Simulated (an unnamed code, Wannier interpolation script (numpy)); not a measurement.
# AgPd: cost and accuracy of the Hall conductivities, part 2 of 2

Aim: repeat the whole chain for AgPd with tighter settings, and see what each step buys.

unnamed code; PBE, plane waves, spinors with spin–orbit coupling; Wannier interpolation.

So far, spin Hall conductivity: step 4 (sums over the zone) 1060; step 7 (interpolation on dense meshes) 931.

**8. The state with spin–orbit coupling, the unnamed code**

Level of this step: PBE plane-wave DFT on spinors with spin-orbit coupling, PAW potentials (unnamed code).

The chain is run anew with the self-consistent mesh, the Wannier mesh and the top of the frozen window raised together, so their effects aren't told apart.

input.yaml

```yaml
crystal:
  lattice:
    - [1.4119428162, 0.815185565, 4.6343553347]
    - [-1.4119428162, 0.815185565, 4.6343553347]
    - [0.0, -1.6303711301, 4.6343553347]
  atoms:
    - { symbol: Ag, position: [0.0, 0.0, 0.0] }
    - { symbol: Pd, position: [0.5, 0.5, 0.5] }
kpoints:
  mp_grid: { grid: [11, 11, 11] }
  band_path:
    path:
      - [0.0, 0.0, 0.0]
      - [0.5, 0.5, 0.5]
      - [0.8127060021, 0.1872939979, 0.5]
      - [0.5, -0.1872939979, 0.1872939979]
      - [0.5, 0.0, 0.0]
      - [0.0, 0.0, 0.0]
    npoints: 15
scf:
  occupations: { method: fermi_dirac, width: 0.05 }
  n_extra_bands: 17
  max_iter: 120
hamiltonian:
  xc: pbe
magnetization:
  noncollinear: true
  spin_orbit: true
output:
  write_bands: true
  eigenvalues: true
checkpoint:
  write: ck
```

Started as:

```console
dft run input.yaml --threads 4 --pin off --max-ram 9216MiB --backend cpu --events-out ev --progress --plain --runs-dir out
```

Numbers of over 12 decimals in the logs are rounded to 6 here.

The log of the run:

```text
[...]
Crystal: 2 atoms, lattice volume = 32.005 Å³
Basis set: ecut = 420 eV, 645 PW (Γ), FFT grids on a1−a3, a2−a3, a3
Bands: 54, of which v1, the nominal top of the filled ones, is band 37 counted from 1 (36 counted from 0)
Symmetry: 12 space group operations + 12 with time reversal
[...]
k-points: 146 of 1331
[...]
k-point 0: bands = [... 33 lower, 16.2796, 17.3975, 17.3975, 17.6088, 17.6088, 18.5528, 18.5528, 23.6625, ... 13 higher]
  k-point 1: bands = [... 33 lower, 16.3218, 16.8171, 16.8171, 17.4604, 17.4604, 19.5155, 19.5155, 23.7429, ... 13 higher]
  k-point 2: bands = [... 33 lower, 16.1728, 16.6317, 16.6317, 17.3125, 17.3125, 20.9143, 20.9143, 24.1328, ... 13 higher]
  k-point 145: bands = [... 33 lower, 15.8550, 16.0903, 16.0903, 17.1471, 17.1471, 17.3716, 17.3716, 30.7512, ... 13 higher]
[key lines of the parts left out:]
SCF converged after 9 iterations
Magnetization: |M| = 0.0000 μB,  M = (+0.0000, +0.0000, +0.0000) μB
Free energy (F): -14567.944082 eV
Fermi energy:    18.000557 eV
```

Run time: 7.5 s. Hardware: 4 threads of Intel Xeon 6975P-C (Granite Rapids), shared host; peak memory 0.77 GiB; 28 s of CPU time.

Numbers from this step:

- Fermi energy: 18.00 eV

The run, held to time reversal, converged; its Fermi energy lies at 18.00 eV on this program's zero.

Against the run before, the free energy moves by 6.9 meV an atom.

**9. Wannier functions**

The Wannier step is made anew for this run.

Trial orbitals: Ag 5s, Ag 5p, Ag 4d, Pd 5s, Pd 5p and Pd 4d (36 spinor functions). The windows are counted from the Fermi energy of the run before: outer to 39.2 eV above it, frozen to 4.0 eV.

input.yaml, the sections that differ from step 8:

```yaml
kpoints:
  mp_grid: { grid: [11, 11, 11] }
checkpoint:
  read: ck
output:
  wannier:
    kmesh: [7, 7, 7]
    projections:
      - { species: Ag, l: s, shell: 5 }
      - { species: Ag, l: p, shell: 5 }
      - { species: Ag, l: d, shell: 4 }
      - { species: Pd, l: s, shell: 5 }
      - { species: Pd, l: p, shell: 5 }
      - { species: Pd, l: d, shell: 4 }
    seedname: w
    disentanglement: { window: [10.7, 57.18], frozen_window: [10.7, 22.0] }
# crystal, scf, hamiltonian, magnetization: as in step 8
```

The log of the run:

```text
[...]
Crystal: 2 atoms, lattice volume = 32.005 Å³
Basis set: ecut = 420 eV, 645 PW (Γ), FFT grids on a1−a3, a2−a3, a3
Bands: 54, of which v1, the nominal top of the filled ones, is band 37 counted from 1 (36 counted from 0)
Symmetry: 12 space group operations + 12 with time reversal
[...]
k-points: 146 of 1331
[...]
k-point 0: bands = [... 33 lower, 16.2795, 17.3975, 17.3975, 17.6088, 17.6088, 18.5528, 18.5528, 23.6625, ... 13 higher]
  k-point 1: bands = [... 33 lower, 16.3218, 16.8170, 16.8170, 17.4603, 17.4603, 19.5155, 19.5155, 23.7429, ... 13 higher]
  k-point 2: bands = [... 33 lower, 16.1727, 16.6317, 16.6317, 17.3125, 17.3125, 20.9143, 20.9143, 24.1328, ... 13 higher]
  k-point 145: bands = [... 33 lower, 15.8549, 16.0903, 16.0903, 17.1470, 17.1470, 17.3716, 17.3716, 30.7512, ... 13 higher]
[key lines of the parts left out:]
SCF converged after 3 iterations
Magnetization: |M| = 0.0000 μB,  M = (+0.0000, +0.0000, +0.0000) μB
Free energy (F): -14567.944082 eV
Fermi energy:    18.000524 eV
```

Elapsed: 37 s, on 4 threads; peak memory 2.2 GiB; 1.7 min of CPU time.

The run wrote the overlaps, projections and energies for the next step.

**10. Sums over the zone**

The script again builds its own model from the overlaps and sums it.

berry.in

```
seed = w
model = projections
fermi_energy = 18.00056
temperature = 100
threads = 4
electrons = 21
meshes = 21 21 21  42 42 42  63 63 63
reduce_mesh = true
outer_window = 10.7 57.00
frozen_window = 10.7 22.00
subspace_iterations = 15
spread_steps = 150
start = atomic
broadening = 0.1
bands_file = bands.tsv
path = 0 0 0  0.5 0.5 0.5  0.812706 0.187294 0.5  0.5 -0.187294 0.187294  0.5 0 -0  0 0 0
check_window = 1.5
```

Started as:

```console
python berry.py berry.in
```

The log of the run:

```text
Wannier interpolation of Berry-phase quantities

 bands 88, functions 36, k-points 343 (7 7 7), neighbours 8
 states in the outer window: 64 to 70; frozen: 22 to 24
 subspace: Omega_I = 28.0482 A^2 after 15 iterations; least singular value of the projections 5.26e-02; spread descent 50 steps; share on the trial orbitals 0.9935
 total spread 45.2879 A^2
   n      centre (A)                     spread (A^2)
   1    0.0000    0.0000    0.0000     1.6362
   2    0.0000    0.0000    0.0000     1.6362
   3    0.0000    0.0000    0.0000     2.0986
   4    0.0000    0.0000    0.0000     2.0986
   5    0.0000    0.0000    0.0000     2.0391
   6    0.0000    0.0000    0.0000     2.0391
[...]
sums are averaged over 24 operations of the point group (12 with time reversal)
 Fermi level of the model for 21 electrons at 100 K: 18.0571 eV (+57 meV from the typed one)

 bands on the path within 1.5 eV of the Fermi level: miss against the run's own, r.m.s. 2.6 meV, largest 14 meV (650 levels)
 model ready after 48 s

 anomalous Hall conductivity at the Fermi level (S/cm)
   mesh            T = 0: yz          zx          xy    |  T: yz          zx          xy       seconds   points summed
   21   21   21          0.0         0.0         0.0  |         0.0         0.0         0.0       6.7      9261
   42   42   42          0.0         0.0         0.0  |         0.0         0.0         0.0       7.8     10976
   63   63   63          0.0         0.0         0.0  |         0.0         0.0         0.0      23.4     29155
 mesh 21 21 21: spin Hall z:xy x:yz y:zx     757.9     341.9     333.1; orbital   -1298.0   -2147.3   -1593.7; Nernst   0.000   0.000   0.000
 mesh 42 42 42: spin Hall z:xy x:yz y:zx     954.4     417.0     396.2; orbital   -1429.3   -1977.3   -1631.9; Nernst   0.000   0.000   0.000
 mesh 63 63 63: spin Hall z:xy x:yz y:zx     915.1     394.5     376.7; orbital   -1430.3   -2011.8   -1640.2; Nernst   0.000   0.000   0.000
 largest part removed by the averaging on the shifted mesh 21 21 21 (noise of model and mesh): ahc 0, shc 18, ohc 131

 at the Fermi level, T = 100 K: states below 20.989, density of states 1.053 /eV a cell
[...]
plasma energies xx yy zz (eV):    6.208    6.208    5.342
[...]
spin Hall conductivity ((hbar/e) S/cm); rows current, columns field
   x        -9.4        0.0        0.0
             0.0        9.4      394.5
             0.0     -376.7        0.0
   y         0.0        9.4     -394.5
             9.4        0.0        0.0
           376.7        0.0        0.0
   z         0.0      915.1        0.0
          -915.1        0.0        0.0
             0.0        0.0        0.0
 orbital (atom-centred) Hall conductivity ((hbar/e) S/cm); rows current, columns field
   x       -35.0        0.0        0.0
             0.0       35.0    -2011.8
             0.0     1640.2        0.0
   y         0.0       35.0     2011.8
            35.0        0.0        0.0
         -1640.2        0.0        0.0
   z         0.0    -1430.3        0.0
          1430.3        0.0        0.0
             0.0        0.0        0.0
[...]
done after 86 s
```

Elapsed: 86 s, on 4 threads; peak memory 1.6 GiB.

Counting electrons on the dense mesh moves the Fermi energy by +57 meV from the typed one; the mesh and smearing of the self-consistent run and the miss of the model all enter. All sums of the script use the moved value.

The model follows the run's bands within 1.5 eV of the Fermi energy to 2.6 meV r.m.s. and 14 meV at worst, inside the 50 and 400 meV that were set as limits.

On the meshes from coarse to fine the spin Hall component z:xy at 100 K reads 758, 954 and 915 (hbar/e) S/cm. The last step changes it by about 4 %.

**11. The runs together**

| run | spin Hall conductivity ((hbar/e) S/cm) | miss along the path near the Fermi energy, r.m.s. (eV) | core-minutes |
| --- | --- | --- | --- |
| 420 eV, SCF 7×7×7, Wannier 5×5×5 | 1060 | 0.0131 | 3.6 |
| 420 eV, SCF 9×9×9, Wannier 6×6×6 | 931 | 0.00454 | 5.5 |
| 420 eV, SCF 11×11×11, Wannier 7×7×7 | 915 | 0.00262 | 8.7 |

The runs together, line z:xy. Table of spin Hall conductivity, z:xy by shift of the Fermi energy, zero at the neutral filling; values in (hbar/e) S/cm:

| shift of the Fermi energy (eV) | 420 eV, SCF 7×7×7, Wannier 5×5×5 | 420 eV, SCF 9×9×9, Wannier 6×6×6 | 420 eV, SCF 11×11×11, Wannier 7×7×7 |
| --- | --- | --- | --- |
| -1.50 | -13.5 | -77.1 | -65.1 |
| -1.35 | -24.4 | -41.8 | -36.6 |
| -1.20 | -180 | -221 | -159 |
| -1.05 | 44.3 | 176 | 83.5 |
| -0.95 | 400 | 455 | 427 |
| -0.80 | 824 | 842 | 805 |
| -0.65 | 1112 | 1142 | 1136 |
| -0.50 | 1008 | 945 | 996 |
| -0.35 | 950 | 996 | 955 |
| -0.20 | 1195 | 976 | 1004 |
| -0.05 | 1037 | 962 | 952 |
| 0.00 | 1060 | 931 | 915 |
| 0.05 | 957 | 852 | 872 |
| 0.20 | 545 | 516 | 549 |
| 0.35 | 369 | 354 | 371 |
| 0.50 | 275 | 263 | 274 |
| 0.65 | 214 | 207 | 215 |
| 0.80 | 176 | 170 | 176 |
| 0.95 | 148 | 144 | 148 |
| 1.05 | 134 | 130 | 134 |
| 1.20 | 117 | 113 | 117 |
| 1.35 | 104 | 99.8 | 103 |
| 1.50 | 92.8 | 88.7 | 91.2 |

**12. Summary of results**

```json
{
 "spin Hall conductivity z:xy, 420 eV, SCF 7×7×7, Wannier 5×5×5": "1060 (hbar/e) S/cm, in doubt",
 "spin Hall conductivity z:xy, 420 eV, SCF 9×9×9, Wannier 6×6×6": "931 (hbar/e) S/cm",
 "spin Hall conductivity z:xy, 420 eV, SCF 11×11×11, Wannier 7×7×7": "915 (hbar/e) S/cm"
}
```

What this shows: From the first to the last of the runs compared the spin Hall conductivity goes from 1060 to 915 (hbar/e) S/cm, at 2.4 times the cost; the last two runs differ by about 16, less than the last mesh step of their own sums (48), so at the Fermi energy no effect of these settings is shown. In doubt for 420 eV, SCF 7×7×7, Wannier 5×5×5: the spin Hall value (not converged in the mesh). The key l_leaves_out is set in some of the runs alone, so the orbital Hall values in their logs rest on different operators. Only the intrinsic part is computed; wherever there are carriers, scattering adds side-jump and skew parts of either sign. The cell comes from a database of computed structures and need not be a phase that has been made.

[Logs and program files are shortened in this print: banners, set-up blocks, solver, clock and traceback lines can be left out without a mark of their own.]

[Logs are printed without paths, hosts, clocks, repeated set-up lines and the standing remarks that a program may print on its own settings, such as how far it seeks lower states.]

[Hosts, paths, dates, database ids (printed as entryN), source tags and the programs' standing remarks are cut or masked in the printed files.]

[Where a cell is said to come from a database of computed structures, the database is the Materials Project.]

[Lattice constants of own cells that a recipe calls measured were typed without a cited source.]
